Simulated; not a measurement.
# CaO (Fm-3m): In_Ca, q = 0, part 2 of 2

How does the lattice of CaO (Fm-3m) respond to In_Ca at charge 0, and which states lie at the filling edge? The model is a cell of 54 host atoms with 1 Ca taken out and 1 In put in.

Plane-wave PAW DFT, r2SCAN; relaxation and single points of a defect supercell.

So far: Set-up; Relaxing the atoms, r2SCAN.

## 3. Levels and charges at this geometry

Level of this step: plane-wave PAW DFT, r2SCAN; single point of a neutral defect supercell on the structure relaxed with r2SCAN; PAW set soft_1.

The relaxed structure is kept and the sampling changed to a 2×2×2 shifted mesh. This run also reports how far each state near the gap is spread, and the spin density at the nuclei.

The sampling is now a 2×2×2 shifted mesh.

Contents of q0_M1.point/input.yaml:

```yaml
crystal:
  checkpoint: "../q0_M1.relax.run"
  host: checkpoint
basis:
  ecutwfc: 500
  xc_grid: 2
hamiltonian:
  xc: r2scan
  pseudopotentials: { kind: paw, paw: { folder: soft_1 } }
kpoints:
  mp_grid: { grid: [2, 2, 2], shift: [0.5, 0.5, 0.5] }
magnetization:
  spin_polarized: true
  initial_magnetization: 1
  spin_locking: { lock_magnetization: hard }
scf:
  occupations: { method: fermi_dirac, width: 0.01 }
  max_iter: 80
output:
  forces: true
  eigenvalues: true
  charged_corrections:
    epsilon: 3.85
    static_epsilon: 16.67
    defect_position: [0.666667, 0.666667, 0.333333]
  eigenstates: { localisation: true }
  populations: true
  efg: {}
checkpoint:
  read: "../q0_M1.relax.run"
  write: "../q0_M1.point.run"
  compress: false
  write_wavefunctions: false
  write_every: 100000
```

Command:

```sh
dft run input.yaml --threads 4 --pin off --max-ram 7536MiB --backend cpu --events-out ev --progress --plain --runs-dir out
```

Numbers of over 12 decimals in the logs are rounded to 6 here.

Output:

```text
[...]
crystal.checkpoint: the structure is that of <dir>, a `relax` run, at its step 5: its result, under r2scan at a charge of 0 e; 54 atoms read, 0 with a starting moment; crystal.structure_sha256 for this input is
In: output.efg is read without spin–orbit coupling, which moves field gradients at and beside such atoms by some per cent and up to a factor of two; PAW files take it under magnetization.noncollinear and magnetization.spin_orbit
[...]
Crystal: 54 atoms, lattice volume = 744.345 Å³
Basis set: ecut = 500 eV, 18883 PW (Γ), exchange–correlation on 150×150×150 points (8 copies of the dense FFT grid, shifted against one another)
Bands: 272, of which v1, the nominal top of the filled ones, is band 218 counted from 1 (217 counted from 0)
Symmetry: 1 space group operations
[...]
k-points: 4 of 8 (time reversal used)
[...]
Stability of the state it starts from, as read at its close in the collinear treatment: not read, because the mixer in use, unlike msr1, does not test its closes by its own steps (another_mixer); its run was given moments
Starting moments: Σ|m| = 1 μB on 54 of 54 sites; this step starts from the density that it was given
[...]
SCF iter   8: F=-68425.864805 eV  HF=-68425.864805 eV  |F-HF|=5.91e-9  |Δ(HF+E_count)|=   1.69e-8  Δρ=1.01e-6 (↑1.01e-6 ↓9.76e-7)  dr2=2.03e-8  dr2_τ=3.16e-10  dr2_m=2.75e-10  M=1.000 μB ∫|m|=1.166 μB  ethr=1.96e-11  ⟨swp⟩=3.0  Hψ=4640  notcnv=0
SCF 1 converged in 8 iterations: F = -68425.864805 eV  dr2 = 2.03e-8
[...]
this state was not tested for a lower state beside it, because the mixer in use, unlike msr1, does not test its closes by its own steps (another_mixer; see scf.mixing.algorithm and scf.lower_state_search)
SCF converged after 8 iterations
Magnetization: 1.0000 μB (218.0000 up, 217.0000 down)
Absolute magnetization: 1.1385 μB (∫|ρ↑−ρ↓|, with the PAW one-centre terms)
[...]
Per-site moments (μB) at R_I (Å): [(0.00400301, 0.969386), (0.000973706, 0.988100), (3.1784966026874645e-6, 0.988453), [... 51 left out ...]
Free energy (F): -68425.864805 eV
[...]
Internal energy: -68425.864805 eV  (E = F + TS)
E sigma→0 (E₀):  -68425.864805 eV
Fermi energy:    10.851655 (↑ 11.294846, ↓ 9.279929) eV
[...]
--- Forces (eV/Å), atoms counted from 1 ---
  atom   1  Ca     0.00243936     0.00024482    -0.00226959
  atom   2  O     -0.01033998    -0.00755504    -0.00212270
  [... 6 atoms left out ...]
  atom   9  Ca     0.00511776    -0.00788098    -0.00170541
  [... 18 atoms left out ...]
  atom  28  O     -0.00090752    -0.00295463    -0.03976808
  [... 3 atoms left out ...]
  atom  32  O     -0.00111237    -0.03905005     0.00035119
  [... 1 atom left out ...]
  atom  34  O      0.04258902     0.00261633     0.00432507
  [... 9 atoms left out ...]
  atom  44  O     -0.03450146    -0.00330712     0.00221000
  [... 1 atom left out ...]
  atom  46  O      0.00402767     0.04186482     0.00346285
  atom  47  Ca     0.00016046    -0.01423238     0.00741427
  [... 2 atoms left out ...]
  atom  50  O      0.00131887     0.00062143     0.03822588
  atom  51  In    -0.00488632    -0.00176355    -0.00319936
  [... 1 atom left out ...]
  atom  53  Ca    -0.00003240    -0.00491997    -0.00041007
  [... 1 atom left out ...]
  max |Σ_I F_I| component: 8.01e-2 eV/Å
--- PAW observables at the nuclei: V_zz in 10²¹ V/m², potentials from the cell's mean, atoms counted from 1 ---
  [... 16 lines on atoms farther from the defect left out ...]
  atom   9  Ca V_zz =    +0.209805   η = 0.3742   by run symmetry: allowed
            electrostatic potential = -2216.908852 V   contact ρ = 41614.058287 e/Å³   contact ρ_s (e/Å³): all electrons +0.027464, valence +0.026030
  [... 36 lines on atoms farther from the defect left out ...]
  atom  28  O  V_zz =    +2.847930   η = 0.0017   by run symmetry: allowed
[...]
atom  32  O  V_zz =    +2.834777   η = 0.0020   by run symmetry: allowed
[...]
atom  34  O  V_zz =    +2.877378   η = 0.0006   by run symmetry: allowed
[...]
atom  44  O  V_zz =    +2.806159   η = 0.0018   by run symmetry: allowed
[...]
atom  46  O  V_zz =    +2.855577   η = 0.0031   by run symmetry: allowed
[...]
atom  47  Ca V_zz =    +0.203894   η = 0.2699   by run symmetry: allowed
[...]
atom  50  O  V_zz =    +2.838300   η = 0.0044   by run symmetry: allowed
[...]
atom  51  In V_zz =    +0.024860   η = 0.8316   by run symmetry: allowed
[...]
atom  53  Ca V_zz =    +0.206885   η = 0.1996   by run symmetry: allowed
[...]
--- Band table (eV; the first three rows and the last of 8) ---
[...]
[... further k-points left out ...]
--- Löwdin populations: 54 sites ---
  site symbol       q [e]    m [muB]
     0     Ca      8.3340     0.0025
     1      O      7.3669     0.0012
  [... 6 atoms left out ...]
     8     Ca      8.3290     0.0041
  [... 18 atoms left out ...]
    27      O      7.2385     0.0787
  [... 3 atoms left out ...]
    31      O      7.2387     0.0789
  [... 1 atom left out ...]
    33      O      7.2377     0.0784
  [... 9 atoms left out ...]
    43      O      7.2396     0.0791
  [... 1 atom left out ...]
    45      O      7.2382     0.0788
    46     Ca      8.3290     0.0042
  [... 2 atoms left out ...]
    49      O      7.2385     0.0790
    50     In     12.5917     0.4369
  [... 1 atom left out ...]
    52     Ca      8.3290     0.0042
  [... 1 atom left out ...]
  spilling = 0.017527 (of n_electrons = 435.000000)
```

Elapsed: 4.2 min, on 4 threads of Arm Neoverse V1, shared host; peak memory 5.3 GiB; 15 min of CPU time.

In the SCF lines HF is the Harris–Foulkes energy and dr2 the Hartree energy of the density residual, in eV; the loop may stop once dr2 is under the threshold and the program's other checks hold. Hψ counts applications of the Hamiltonian.

Under r2SCAN at a 2×2×2 shifted mesh the largest force component on this structure is 0.04 eV/Å.

From eigenstates.tsv, first k-point; energies on the run's zero. The participation number counts the atoms that a state is spread over, of 54; bands count from 0.

| spin | band | energy (eV) | occupation | participation | largest share on | share |
| --- | --- | --- | --- | --- | --- | --- |
| down | 211 | 7.114 | 1.00 | 26.1 | O36 | 0.06 |
| down | 212 | 7.133 | 1.00 | 21.0 | O6 | 0.10 |
| down | 213 | 7.133 | 1.00 | 20.9 | O28 | 0.10 |
| down | 214 | 7.254 | 1.00 | 28.8 | O40 | 0.05 |
| down | 215 | 7.418 | 1.00 | 29.6 | O38 | 0.04 |
| down | 216 | 7.418 | 1.00 | 29.6 | O14 | 0.04 |
| down | 217 | 11.135 | 0.00 | 6.2 | In51 | 0.35 |
| down | 218 | 12.260 | 0.00 | 44.6 | Ca25 | 0.03 |
| down | 219 | 12.283 | 0.00 | 44.4 | Ca21 | 0.03 |
| down | 220 | 12.284 | 0.00 | 44.4 | Ca3 | 0.03 |
| down | 221 | 12.751 | 0.00 | 43.0 | Ca19 | 0.04 |
| up | 212 | 7.106 | 1.00 | 23.6 | O18 | 0.07 |
| up | 213 | 7.106 | 1.00 | 23.6 | O42 | 0.07 |
| up | 214 | 7.238 | 1.00 | 27.3 | O40 | 0.05 |
| up | 215 | 7.395 | 1.00 | 28.1 | O26 | 0.05 |
| up | 216 | 7.395 | 1.00 | 28.1 | O26 | 0.05 |
| up | 217 | 10.497 | 1.00 | 6.0 | In51 | 0.35 |
| up | 218 | 12.252 | 0.00 | 44.8 | Ca25 | 0.03 |
| up | 219 | 12.279 | 0.00 | 44.5 | Ca21 | 0.03 |
| up | 220 | 12.280 | 0.00 | 44.5 | Ca3 | 0.03 |
| up | 221 | 12.735 | 0.00 | 43.1 | Ca19 | 0.03 |
| up | 222 | 12.758 | 0.00 | 43.1 | Ca1 | 0.04 |

Under r2SCAN at the first k-point of a 2×2×2 shifted mesh, the highest filled state is spin up, spread over 6 of 54 atoms, and the lowest empty one, 0.64 eV above it, is spin down, spread over 6 of 54 atoms.

Valence electrons by atom (Löwdin), nearest atoms first, with the excess over far atoms of the same element, which can also hold differences between inequivalent host sites (the log counts sites from 0):

```csv
atom,distance from the centre (Å),electrons,excess
In51,0.01,12.592,-
O46,2.45,7.238,-0.129
O28,2.45,7.238,-0.129
O34,2.45,7.238,-0.129
O44,2.46,7.240,-0.128
O50,2.46,7.239,-0.129
O32,2.46,7.239,-0.128
Ca9,3.39,8.329,-0.006
```

The largest moments in the atoms' spheres: In51 0.21, O44 0.08, O50 0.08, O32 0.08, O46 0.08, O28 0.08 μB.

Isotropic hyperfine couplings from the contact spin densities (Fermi contact term with core polarisation, no dipolar part), the largest:

```csv
atom,isotope,distance from the centre (Å),contact spin density (e/Å³),A (MHz)
In51,115In,0.01,84.3,12315.4
O50,17O,2.46,0.911,-81.8
O32,17O,2.46,0.910,-81.8
O44,17O,2.46,0.910,-81.8
O46,17O,2.45,0.909,-81.7
O28,17O,2.45,0.908,-81.6
O34,17O,2.45,0.907,-81.5
Ca7,43Ca,4.81,0.133,-5.9
Ca19,43Ca,4.81,0.133,-5.9
Ca1,43Ca,4.81,0.132,-5.9
```

From the caveats of place-levels on the r2SCAN run of this state at a 2×2×2 shifted mesh, each cut to its opening words:

- charge 0 (1 μB): its alignment with the host at atomic sites is doubtful: the cell is too small to show whether the defect's potential has decayed: take a larger one
- charge 0 (1 μB): flagged: stability check not made

## 4. Outcome

```json
{"charge": "0", "total moment": "1.00 μB, locked in the input", "energy gained in the first finished relaxation of this state as set up": "0.67 eV, from the randomly displaced start", "largest displacement from the ideal sites": "0.06 Å", "neighbours of In51": "O 2.45, O 2.45, O 2.46, O 2.46, O 2.46, O 2.46 Å", "move of In51 off its site": "0.00 Å", "highest filled state at the first k-point": "spin up, spread over 6 of 54 atoms", "lowest empty state at the first k-point": "0.64 eV above it, spin down, spread over 6 of 54 atoms", "largest moment in an atom's sphere": "0.21 μB on In51", "largest contact hyperfine coupling": "12315 MHz (115In, In51)"}
```

At charge 0 the cell relaxes by 0.67 eV from its start (a figure that depends in part on that start) in its first finished relaxation; after the last one (r2SCAN) atoms stand up to 0.06 Å from the ideal sites; at the first k-point the highest filled state is spread over 6 of 54 atoms and the lowest empty one lies 0.64 eV above it. place-levels (r2SCAN) holds charge 0 at 1 μB, and puts (+1/0) at 3.59 eV (no change of the lowest state) and (0/−1) at 3.23 eV (no change of the lowest state) above the valence top, with a gap of 4.20 eV. The energy fell by 0.669 eV from the randomly displaced start; against the sites as typed, O44 ends farthest off, by 0.06 Å, once the mean shift is taken out. Keep in mind: r2SCAN makes the gap too small and tends to spread out bound carriers; spin–orbit coupling, which can matter with heavy atoms, is left out.

[Logs are printed without paths, hosts, clocks, repeated set-up lines and the standing remarks that a program may print on its own settings, such as how far it seeks lower states.]

[Hosts, paths, dates, database ids (printed as entryN), source tags and the programs' standing remarks are cut or masked in the printed files.]

[A defect's name tells the site on which it was built; relaxed atoms can leave that site.]

[For some hosts the program warned that the k-mesh of the response run may be too coarse for force constants and the static dielectric constant; such warnings are not shown here.]
